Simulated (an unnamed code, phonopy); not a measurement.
```xyz
1
Lattice="0.000 2.364 2.364 2.364 0.000 2.364 2.364 2.364 0.000" Properties=species:S:1:pos:R:3 pbc="T T T" subject="Ce (Fm-3m): phonons against volume" method="DFT PBE, scalar-relativistic, plane waves, PAW" program="unnamed code and phonopy 4.10.0" settings_of_one_run="cutoff 420 eV, 16×16×16 k-mesh, Methfessel-Paxton occupations, smearing width 0.15 eV, 4×4×4 q-mesh" cost="15 runs, 21 min in all on 4 threads of Arm Neoverse V2, shared host (the runs of this entry)" notes="This run has no spin polarisation, although Ce can carry a moment. The fit leaves out the electrons’ free energy, which adds to C_P and to the expansion of a metal at high temperature. The run has no spin polarisation although the cell holds an element with an open d or f shell; a magnetic state could change the volume and the force constants." volume_expansion_coefficient_at_300_k="41.53 1e-6/K" isothermal_bulk_modulus_at_300_k="38.87 GPa" c_p_at_300_k="24.93 J/mol-atom/K" grueneisen_parameter_at_300_k="1.059" mean_mode_grueneisen_parameter_at_300_k="1.04"
Ce    0.000    0.000    0.000
```

[Logs are printed without paths, hosts, clocks, repeated set-up lines and the standing remarks that a program may print on its own settings, such as how far it seeks lower states.]

[Hosts, paths, dates, database ids (printed as entryN), source tags and the programs' standing remarks are cut or masked in the printed files.]

[A step with changed settings may run another functional than the one named; its input shows which.]
